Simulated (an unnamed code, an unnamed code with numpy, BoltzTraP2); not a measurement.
# KLuS2: deformation potentials from strained cells

What does a small strain do to the gap and valleys of KLuS2?

Method: DFT PBEsol, scalar-relativistic, plane waves, PAW, in the unnamed code.

Most raw output is cut from this account.

## 1. The structure

It takes space group R-3m (No. 166, trigonal). Conventional cell: a = 3.949 Å, b = 3.949 Å, c = 21.871 Å, α = 90.00°, β = 90.00°, γ = 120.00°. Nearest to K lie 6 S at 3.15 Å. Lu has 6 S at 2.71 Å nearest. Nearest to S lie 3 Lu at 2.71 Å and 3 K at 3.15 Å. Farther neighbours and most contacts between anions are not listed.

## 2. The cell as tabulated

The cell keeps its given size, so that the results do not carry the functional's error in volume. The ions relax in it.

The input, input.yaml:

```yaml
crystal:
  lattice:
    - [1.9745, 1.139978, 7.290333]
    - [-1.9745, 1.139978, 7.290333]
    - [0.0, -2.279956, 7.290333]
  atoms:
    - { symbol: K, position: [1.0, 0.0, 0.0] }
    - { symbol: Lu, position: [0.5, 0.5, 0.5] }
    - { symbol: S, position: [0.23369, 0.23369, 0.23369] }
    - { symbol: S, position: [0.76631, 0.76631, 0.76631] }
kpoints:
  mp_grid: { grid: [9, 9, 9] }
hamiltonian:
  xc: pbesol
scf:
  occupations: { method: gaussian, width: 0.02 }
output:
  forces: true
  stress: true
  eigenvalues: true
  populations: true
  write_density: true
  write_potential: true
  elf: true
  volumetric_format: npy
relax:
  adjacent_minimum: "off"
  f_tol: 0.001
  max_steps: 60
```

Run with:

```console
> dft run input.yaml --threads 2 --pin off --max-ram 5120MiB --backend cpu --events-out ev --progress --plain --runs-dir out
```

It took 21 s on 2 threads of Intel Xeon Platinum 8488C (Sapphire Rapids), shared host; peak memory 0.56 GiB.

Relaxation path:

| step | energy less that of the first step (eV) | largest force component (eV/Å) |
| --- | --- | --- |
| 1 | 0.0000 | 0.2000 |
| 2 | 0.0007 | 0.2150 |
| 3 | -0.0046 | 0.0001 |
| 4 | -0.0046 | 0.0001 |

Relaxation step 2 was tried and not accepted.

Forces are held to the 12 operations that the run works with; a distortion that breaks them can't arise in this run.

The atoms that moved most (Å):

| atom | dx | dy | dz | length |
| --- | --- | --- | --- | --- |
| S4 | 0.000 | 0.000 | 0.023 | 0.023 |
| S3 | 0.000 | 0.000 | -0.023 | 0.023 |

The relaxed structure:

```cif
data_structure
_symmetry_space_group_name_H-M 'P 1'
_symmetry_Int_Tables_number 1
_cell_length_a 7.6385
_cell_length_b 7.6385
_cell_length_c 7.6385
_cell_angle_alpha 29.961
_cell_angle_beta 29.961
_cell_angle_gamma 29.961
_cell_volume 98.46
loop_
_atom_site_label
_atom_site_type_symbol
_atom_site_fract_x
_atom_site_fract_y
_atom_site_fract_z
_atom_site_occupancy
K1 K 0.00000 0.00000 0.00000 1
Lu2 Lu 0.50000 0.50000 0.50000 1
S3 S 0.23264 0.23264 0.23264 1
S4 S 0.76736 0.76736 0.76736 1
```

This step gave:

```yaml
free_energy: -17904.8371 eV
pressure: -1.295 GPa
energy_per_atom: -4476.2093 eV
volume_per_atom: 24.61 Å³
vbm_k: 0, 0, 0
cbm_k: 0.1111, -0.4444, -0.4444
gap_on_the_ground_state_mesh: 2.223 eV
direct_gap_on_the_ground_state_mesh: 3.069 eV
```

The relaxation ends 1.1 meV an atom lower, with a largest force component of 1.3e-4 eV/Å.

## 3. Effective masses

The curvature is taken from levels at small steps around each extremum, in 13 directions and at two step lengths.

The input, input.yaml:

```yaml
crystal:
  lattice:
    - [1.9744999078, 1.1399780533, 7.290333]
    - [-1.9744999078, 1.1399780533, 7.290333]
    - [0.0, -2.2799561065, 7.290333]
  atoms:
    - { symbol: K, position: [1.0, 0.0, 0.0] }
    - { symbol: Lu, position: [0.5, 0.5, 0.5] }
    - { symbol: S, position: [0.23264479, 0.23264479, 0.23264479] }
    - { symbol: S, position: [0.76735521, 0.76735521, 0.76735521] }
kpoints:
  mp_grid: { grid: [9, 9, 9] }
hamiltonian:
  xc: pbesol
scf:
  occupations: { method: gaussian, width: 0.01 }
  n_extra_bands: 10
output:
  eigenvalues: true
  eigenstates:
    kpoints:
      - [0.0, -0.5, -0.5]
      - [0.002514011, -0.502514011, -0.5]
      - [0.001451465, -0.498548535, -0.50290293]
      - [0.00928234, -0.49071766, -0.49071766]
      - [0.002804015, -0.500751334, -0.502052682]
      - [0.000751334, -0.502804015, -0.497947318]
      - [0.00834128, -0.495214069, -0.493436394]
      - [-0.004785931, -0.50834128, -0.506563606]
      [... 98 more points cut here ...]
checkpoint:
  read: start.run
  write: ck
  compress: false
  write_wavefunctions: false
  write_every: 100000
```

The job ended after 7.6 s (2 threads; peak memory 0.55 GiB).

This step gave:

| Property | Result |
| --- | --- |
| free energy | -17904.8372 eV |
| gap | 2.194 eV |
| least direct gap at the extrema | 3.062 eV |

Principal masses from central differences at 0.008 and 0.03 1/Å; none where several bands meet, where no mass tensor could be fitted or where the gap at the point is too small for a parabola. Band extrema:

| band | point | k1 | k2 | k3 | valleys in the zone | degeneracy | E - E_VBM (eV) | direct gap there (eV) | m1 (m_e) | m2 (m_e) | m3 (m_e) | DOS mass of one valley (m_e) | conductivity mass (m_e) | non-parabolicity (1/eV) |
| --- | --- | --- | --- | --- | --- | --- | --- | --- | --- | --- | --- | --- | --- | --- |
| conduction | F | 0 | -0.5 | -0.5 | 3 | 1 | 2.194 | 3.062 | 0.288 | 0.527 | 1.93 | 0.664 | 0.51 | - |
| valence | Γ | 0 | 0 | 0 | 1 | 2 | 0 | 3.437 | - | - | - | - | - | - |

The refined gap is 2.194 eV, 29 meV under the value on the ground-state mesh, which misses an extremum. Spin–orbit coupling is left out, and with these heavy atoms it can move the edges and change the masses.

## 4. Strained cell: uniform, +0.5 %

Uniform scaling of the cell gives the volume potentials and the stiffness against it.

The cell differs from the one that the last finished run ended in (a 7.639 → 7.677 Å, b 7.639 → 7.677 Å, c 7.639 → 7.677 Å).

The input, input.yaml:

```yaml
crystal:
  lattice:
    - [1.9843724073, 1.1456779435, 7.326784665]
    - [-1.9843724073, 1.1456779435, 7.326784665]
    - [0.0, -2.291355887, 7.326784665]
  atoms:
    - { symbol: K, position: [1.0, 0.0, 0.0] }
    - { symbol: Lu, position: [0.5, 0.5, 0.5] }
    - { symbol: S, position: [0.23264479, 0.23264479, 0.23264479] }
    - { symbol: S, position: [0.76735521, 0.76735521, 0.76735521] }
kpoints:
  mp_grid: { grid: [6, 6, 6] }
hamiltonian:
  xc: pbesol
scf:
  occupations: { method: gaussian, width: 0.01 }
  n_extra_bands: 8
output:
  forces: true
  stress: true
  eigenvalues: true
  eigenstates:
    kpoints: [[0.0, 0.5, 0.5], [0.5, 0.0, 0.5], [0.5, 0.5, 0.0], [0.0, 0.0, 0.0]]
  write_potential: true
  volumetric_format: npy
relax:
  adjacent_minimum: "off"
  f_tol: 0.002
  max_steps: 30
```

Run time: 10 s. Hardware: 2 threads; peak memory 0.51 GiB.

The steps of the relaxation:

| step | energy less that of the first step (eV) | largest force component (eV/Å) |
| --- | --- | --- |
| 1 | 0.0000 | 0.0815 |
| 2 | 0.0000 | 0.0841 |
| 3 | -0.0008 | 0.0001 |
| 4 | -0.0008 | 0.0002 |

Relaxation step 2 was tried and not accepted.

The run keeps the 12 symmetry operations that it works with, so distortions that break them were not tested.

Final coordinates:

```xyz
4
Lattice="1.9844 1.1457 7.3268 -1.9844 1.1457 7.3268 0.0000 -2.2914 7.3268" Properties=species:S:1:pos:R:3 pbc="T T T"
K     1.9844    1.1457    7.3268
Lu    0.0000    0.0000   10.9902
S     0.0000    0.0000    5.1041
S     0.0000    0.0000   16.8763
```

From the run's Fermi level; bands 1 to 23 are filled. Levels at the listed points:

| k1 | k2 | k3 | band 21 (eV) | band 22 (eV) | band 23 (eV) | band 24 (eV) | band 25 (eV) | band 26 (eV) |
| --- | --- | --- | --- | --- | --- | --- | --- | --- |
| 0 | 0.5 | 0.5 | -2.696 | -2.005 | -1.985 | 1.118 | 3.583 | 4.121 |
| 0.5 | 0 | 0.5 | -2.696 | -2.005 | -1.985 | 1.118 | 3.583 | 4.121 |
| 0.5 | 0.5 | 0 | -2.696 | -2.005 | -1.985 | 1.118 | 3.583 | 4.121 |
| 0 | 0 | 0 | -1.44 | -1.118 | -1.118 | 2.254 | 2.52 | 2.52 |

The pressure is -1.91 GPa.

From the first step to the last the energy fell by 0.001 eV, and the largest move was 0.010 Å (S3 and 1 other atom alike).

## 5. Strained cell: uniform, -0.5 %

The opposite sign, so that central differences cancel the even orders.

The cell differs from the one that the last finished run ended in (a 7.677 → 7.600 Å, b 7.677 → 7.600 Å, c 7.677 → 7.600 Å).

Edit input.yaml of step 4 so:

```diff
@@ -2,5 +2,5 @@
   lattice:
-    - [1.9843724073, 1.1456779435, 7.326784665]
-    - [-1.9843724073, 1.1456779435, 7.326784665]
-    - [0.0, -2.291355887, 7.326784665]
+    - [1.9646274082, 1.134278163, 7.253881335]
+    - [-1.9646274082, 1.134278163, 7.253881335]
+    - [0.0, -2.268556326, 7.253881335]
   atoms:
```

Wall time 9 s (2 threads); peak memory 0.47 GiB; 17 s of CPU time.

Step by step:

| step | energy less that of the first step (eV) | largest force component (eV/Å) |
| --- | --- | --- |
| 1 | 0.0000 | 0.0841 |
| 2 | 0.0001 | 0.0911 |
| 3 | -0.0008 | 0.0004 |
| 4 | -0.0008 | 0.0004 |

Relaxation step 2 was tried and not accepted.

The run keeps the 12 symmetry operations that it works with, so distortions that break them were not tested.

Final coordinates:

```cif
data_structure
_symmetry_space_group_name_H-M 'P 1'
_symmetry_Int_Tables_number 1
_cell_length_a 7.6003
_cell_length_b 7.6003
_cell_length_c 7.6003
_cell_angle_alpha 29.961
_cell_angle_beta 29.961
_cell_angle_gamma 29.961
_cell_volume 96.99
loop_
_atom_site_label
_atom_site_type_symbol
_atom_site_fract_x
_atom_site_fract_y
_atom_site_fract_z
_atom_site_occupancy
K1 K 0.00000 0.00000 0.00000 1
Lu2 Lu 0.50000 0.50000 0.50000 1
S3 S 0.23307 0.23307 0.23307 1
S4 S 0.76693 0.76693 0.76693 1
```

From the run's Fermi level; bands 1 to 23 are filled. Levels at the listed points:

| k1 | k2 | k3 | band 21 (eV) | band 22 (eV) | band 23 (eV) | band 24 (eV) | band 25 (eV) | band 26 (eV) |
| --- | --- | --- | --- | --- | --- | --- | --- | --- |
| 0 | 0.5 | 0.5 | -2.716 | -1.999 | -1.943 | 1.074 | 3.734 | 4.219 |
| 0.5 | 0 | 0.5 | -2.716 | -1.999 | -1.943 | 1.074 | 3.734 | 4.219 |
| 0.5 | 0.5 | 0 | -2.716 | -1.999 | -1.943 | 1.074 | 3.734 | 4.219 |
| 0 | 0 | 0 | -1.413 | -1.074 | -1.074 | 2.413 | 2.552 | 2.552 |

The pressure is -0.60 GPa.

First to last step the energy falls by 0.001 eV; the largest move, 0.009 Å, is that of S4 and 1 other atom alike.

## 6. Strained cell: along x, +0.5 %

A stretch along x gives the potentials and stresses for that axis.

Edit input.yaml of step 5 so:

```diff
@@ -2,5 +2,5 @@
   lattice:
-    - [1.9646274082, 1.134278163, 7.253881335]
-    - [-1.9646274082, 1.134278163, 7.253881335]
-    - [0.0, -2.268556326, 7.253881335]
+    - [1.9843724073, 1.1399780533, 7.290333]
+    - [-1.9843724073, 1.1399780533, 7.290333]
+    - [0.0, -2.2799561065, 7.290333]
   atoms:
```

It took 18 s on 2 threads; peak memory 0.56 GiB; 35 s of CPU time.

Hardly anything moved in the relaxation; the energy changed by under 0.2 meV an atom.

From the run's Fermi level; bands 1 to 23 are filled. Levels at the listed points:

| k1 | k2 | k3 | band 21 (eV) | band 22 (eV) | band 23 (eV) | band 24 (eV) | band 25 (eV) | band 26 (eV) |
| --- | --- | --- | --- | --- | --- | --- | --- | --- |
| 0 | 0.5 | 0.5 | -2.698 | -2.004 | -1.97 | 1.104 | 3.62 | 4.156 |
| 0.5 | 0 | 0.5 | -2.698 | -2.004 | -1.97 | 1.104 | 3.62 | 4.156 |
| 0.5 | 0.5 | 0 | -2.723 | -1.998 | -1.995 | 1.1 | 3.628 | 4.148 |
| 0 | 0 | 0 | -1.427 | -1.121 | -1.1 | 2.319 | 2.504 | 2.542 |

## 7. Strained cell: along x, -0.5 %

The same strain reversed: the difference of the two runs gives the linear term.

Edit input.yaml of step 6 so:

```diff
@@ -2,4 +2,4 @@
   lattice:
-    - [1.9843724073, 1.1399780533, 7.290333]
-    - [-1.9843724073, 1.1399780533, 7.290333]
+    - [1.9646274082, 1.1399780533, 7.290333]
+    - [-1.9646274082, 1.1399780533, 7.290333]
     - [0.0, -2.2799561065, 7.290333]
```

Wall time 14 s (2 threads); peak memory 0.57 GiB; 28 s of CPU time.

Hardly anything moved in the relaxation; the energy changed by under 0.2 meV an atom.

From the run's Fermi level; bands 1 to 23 are filled. Levels at the listed points:

| k1 | k2 | k3 | band 21 (eV) | band 22 (eV) | band 23 (eV) | band 24 (eV) | band 25 (eV) | band 26 (eV) |
| --- | --- | --- | --- | --- | --- | --- | --- | --- |
| 0 | 0.5 | 0.5 | -2.721 | -2.01 | -1.968 | 1.08 | 3.685 | 4.175 |
| 0.5 | 0 | 0.5 | -2.721 | -2.01 | -1.968 | 1.08 | 3.685 | 4.175 |
| 0.5 | 0.5 | 0 | -2.697 | -2.019 | -1.939 | 1.083 | 3.679 | 4.184 |
| 0 | 0 | 0 | -1.435 | -1.101 | -1.08 | 2.343 | 2.52 | 2.559 |

## 8. Strained cell: along z, +0.5 %

A stretch along z gives the potentials and stresses for that axis.

The cell differs from the one that the last finished run ended in (a 7.636 → 7.673 Å, b 7.636 → 7.673 Å, c 7.639 → 7.673 Å).

Edit input.yaml of step 7 so:

```diff
@@ -2,5 +2,5 @@
   lattice:
-    - [1.9646274082, 1.1399780533, 7.290333]
-    - [-1.9646274082, 1.1399780533, 7.290333]
-    - [0.0, -2.2799561065, 7.290333]
+    - [1.9744999078, 1.1399780533, 7.326784665]
+    - [-1.9744999078, 1.1399780533, 7.326784665]
+    - [0.0, -2.2799561065, 7.326784665]
   atoms:
```

Wall time 9.1 s (2 threads); peak memory 0.5 GiB.

From the run's Fermi level; bands 1 to 23 are filled. Levels at the listed points:

| k1 | k2 | k3 | band 21 (eV) | band 22 (eV) | band 23 (eV) | band 24 (eV) | band 25 (eV) | band 26 (eV) |
| --- | --- | --- | --- | --- | --- | --- | --- | --- |
| 0 | 0.5 | 0.5 | -2.701 | -2.016 | -1.963 | 1.098 | 3.643 | 4.146 |
| 0.5 | 0 | 0.5 | -2.701 | -2.016 | -1.963 | 1.098 | 3.643 | 4.146 |
| 0.5 | 0.5 | 0 | -2.701 | -2.016 | -1.963 | 1.098 | 3.643 | 4.146 |
| 0 | 0 | 0 | -1.448 | -1.098 | -1.098 | 2.283 | 2.538 | 2.538 |

## 9. Strained cell: along z, -0.5 %

The cell differs from the one that the last finished run ended in (a 7.673 → 7.604 Å, b 7.673 → 7.604 Å, c 7.673 → 7.604 Å, α 29.8 → 30.1°, β 29.8 → 30.1°, γ 29.8 → 30.1°).

Edit input.yaml of step 8 so:

```diff
@@ -2,5 +2,5 @@
   lattice:
-    - [1.9744999078, 1.1399780533, 7.326784665]
-    - [-1.9744999078, 1.1399780533, 7.326784665]
-    - [0.0, -2.2799561065, 7.326784665]
+    - [1.9744999078, 1.1399780533, 7.253881335]
+    - [-1.9744999078, 1.1399780533, 7.253881335]
+    - [0.0, -2.2799561065, 7.253881335]
   atoms:
```

It took 8.8 s on 2 threads; peak memory 0.5 GiB.

From the run's Fermi level; bands 1 to 23 are filled. Levels at the listed points:

| k1 | k2 | k3 | band 21 (eV) | band 22 (eV) | band 23 (eV) | band 24 (eV) | band 25 (eV) | band 26 (eV) |
| --- | --- | --- | --- | --- | --- | --- | --- | --- |
| 0 | 0.5 | 0.5 | -2.711 | -1.989 | -1.966 | 1.095 | 3.672 | 4.194 |
| 0.5 | 0 | 0.5 | -2.711 | -1.989 | -1.966 | 1.095 | 3.672 | 4.194 |
| 0.5 | 0.5 | 0 | -2.711 | -1.989 | -1.966 | 1.095 | 3.672 | 4.194 |
| 0 | 0 | 0 | -1.406 | -1.095 | -1.095 | 2.395 | 2.534 | 2.534 |

## 10. Deformation potentials

Levels of different cells share no zero. Differences between bands need none; single edges are taken against a deep semicore band.

This step: DFT PBEsol, scalar-relativistic, plane waves, PAW (unnamed code with numpy post-processing).

This step gave:

```
modulus for uniform scaling (Voigt)     : 43.7 GPa
conduction volume potential             : 4.628 eV, from the deepest semicore band
valence volume potential                : 1.67 eV, from the deepest semicore band
longitudinal constants                  : 94.1, 94.1, 76.8 GPa, along x, y and z of the run's Cartesian frame, ions relaxed
effective acoustic potentials           : 4.41, 2.28 eV, electrons and holes, as the scattering model takes them: the volume part, with a shear part where a uniaxial potential or b and d were obtained; below cubic symmetry the r.m.s. over the strain directions that were run, each counted once
bulk modulus                            : 43.3 GPa
volume deformation potential of the gap : 2.958 eV, dE_gap/dlnV
pressure coefficient of the gap         : -63.3 meV/GPa
```

Central differences at +-0.005; hydro per unit volume strain; mean over a degenerate set; potential at the nuclei: smooth potential under a Gaussian of 0.2 Å, mean over atoms; neither reference gives absolute potentials. Deformation, by row:

| strain | band | point | kx (Å⁻¹) | ky (Å⁻¹) | kz (Å⁻¹) | dE/d(strain), from the electrostatic potential at the nuclei (eV) | the same from the deepest semicore band (eV) | lowest branch less the mean (eV) | highest branch less the mean (eV) |
| --- | --- | --- | --- | --- | --- | --- | --- | --- | --- |
| hydro | conduction | F | 0.796 | 0.459 | -0.287 | - | 4.628 | - | - |
| hydro | valence | Γ | 0 | 0 | 0 | - | 1.67 | 0 | 0 |
| xx | conduction | F | 0.796 | 0.459 | -0.287 | - | 5.932 | - | - |
| xx | conduction | F | 0 | -0.919 | -0.287 | - | 5.31 | - | - |
| xx | valence | Γ | 0 | 0 | 0 | - | 1.59 | -2.094 | 2.094 |
| zz | conduction | F | 0.796 | 0.459 | -0.287 | - | 2.454 | - | - |
| zz | valence | Γ | 0 | 0 | 0 | - | 1.866 | 0 | 0 |

One per cent more volume, by uniform scaling, moves the gap of 2.19 eV by +30 meV.

## 11. Summary of results

| Item | Value |
| --- | --- |
| modulus for uniform scaling (Voigt) | 43.7 GPa |
| conduction volume potential | 4.628 eV, from the deepest semicore band |
| valence volume potential | 1.67 eV, from the deepest semicore band |
| longitudinal constants | 94.1, 94.1, 76.8 GPa, along x, y and z of the run's Cartesian frame, ions relaxed |
| effective acoustic potentials | 4.41, 2.28 eV, electrons and holes, as the scattering model takes them: the volume part, with a shear part where a uniaxial potential or b and d were obtained; below cubic symmetry the r.m.s. over the strain directions that were run, each counted once |
| bulk modulus | 43.3 GPa |
| volume deformation potential of the gap | 2.958 eV, dE_gap/dlnV |
| pressure coefficient of the gap | -63.3 meV/GPa |

The gap changes by 2.96 eV per unit of uniform volume strain, and by -63 meV per GPa of hydrostatic pressure. Uniform shrinking of the cell narrows the gap. Differences between bands need no reference. Shifts of a single edge depend on the reference, and the one used here is not absolute. Spin–orbit coupling is left out, which can shift and split bands of the heavier elements. The cell is held at the given size, where this functional leaves a pressure of -1.3 GPa; gaps, masses and elastic constants belong to that cell. Below cubic symmetry pressure strains the axes unequally, so the pressure coefficient is built from the potentials along the axes and differs from −a/B.

[Launcher and loader lines and one remark on files are left out of these logs.]

[Logs are printed without paths, hosts, clocks, repeated set-up lines and the standing remarks that a program may print on its own settings, such as how far it seeks lower states.]

[Hosts, paths, dates, database ids (printed as entryN), source tags and the programs' standing remarks are cut or masked in the printed files.]
